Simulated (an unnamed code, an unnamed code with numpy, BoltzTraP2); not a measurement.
# ScF3: Seebeck coefficient, 300 K against p-type doping, fitted and tested on a withheld row

System: ScF3, 1 Sc and 3 F in the cell, space group Pm-3m. Cell as run: a = 3.973, b = 3.973, c = 3.973 Å, angles 90.0, 90.0, 90.0°, 4 atoms. From the study “ScF3: band edges, effective masses and transport”.

Method: DFT LDA, scalar-relativistic, plane waves, PAW (unnamed code). Settings shared by all rows: cutoff 420 eV. Semilocal functionals usually give gaps that are too small, and light masses that are too light along with them. Without spin–orbit coupling the valence top is threefold; the coupling would split off one band and change the heavy-hole masses.

Boltzmann transport in rigid bands with a constant relaxation time, without phonon drag. Mean of the diagonal.

Computed values, one withheld:

| p-type doping (cm⁻³) | Seebeck coefficient, 300 K (μV/K) |
| --- | --- |
| 1.000e17 | 1017.7 |
| 1.000e18 | 819.2 |
| 3.000e18 | ? |
| 1.000e19 | 620.8 |
| 3.000e19 | 526.2 |
| 1.000e20 | 422.4 |
| 3.000e20 | 327.8 |
| 1.000e21 | 224.4 |

Q: Choose a law, fit it, and give the withheld Seebeck coefficient, 300 K (p-type doping = 3.000e18 cm⁻³).

**Law.** For a non-degenerate semiconductor the Seebeck coefficient moves by (k/e) ln 10 = 198 μV/K for each decade of carriers, a straight line in log10 n. Only rows with |S| over 200 μV/K (a picked bound, near the onset of degeneracy) and past any maximum of |S| are used. In symbols, S = c0 + c1 log10 n, with Seebeck coefficient, 300 K in μV/K.

**Fit.** Least squares on 7 rows: the means are 19.2791 for log10 n and 565.5 for the value; the sums about the means are Sxx = 11.8636 and Sxy = -2353.23. So c1 = Sxy/Sxx = -198.357 and c0 = 565.5 − c1 × 19.2791 = 4389.65.

| p-type doping (cm⁻³) | log10 n | computed | fit | computed − fit |
| --- | --- | --- | --- | --- |
| 1.000e17 | 17 | 1017.7 | 1017.58 | 0.12 |
| 1.000e18 | 18 | 819.2 | 819.22 | -0.02 |
| 1.000e19 | 19 | 620.8 | 620.87 | -0.07 |
| 3.000e19 | 19.477 | 526.2 | 526.25 | -0.05 |
| 1.000e20 | 20 | 422.4 | 422.51 | -0.11 |
| 3.000e20 | 20.477 | 327.8 | 327.89 | -0.09 |
| 1.000e21 | 21 | 224.4 | 224.15 | 0.25 |

The slope is -198 μV/K a decade, 100 % of the non-degenerate 198.

**Prediction.** At p-type doping = 3.000e18 cm⁻³, log10 n = 18.477, so the law predicts 724.61 μV/K. The computed value is 724.6 μV/K, within one unit of its last digit of the prediction. The row lies between fitted rows, so this is an interpolation. The miss is of the size of the rounding of the printed values.

Measured cost of this study's runs, whether or not they are used above (unnamed code, LDA, ScF3, 4 atoms, cutoff 420 eV), all on 2 threads of Arm Neoverse V1, shared host:

| run | k-mesh | dense mesh | runs | wall time |
| --- | --- | --- | --- | --- |
| SCF | 4×4×4 | – | 1 | 0.65 s |
| cell relaxation | 6×6×6 | – | 2 | 2.7 to 5.8 s each |
| SCF, dense-mesh levels and bands, from a saved state | 6×6×6 | 14×14×14 | 1 | 4.7 s |
| SCF and states at listed k-points, from a saved state | 6×6×6 | – | 1 | 4.9 s |

[Hosts, paths, dates, database ids (printed as entryN), source tags and the programs' standing remarks are cut or masked in the printed files.]
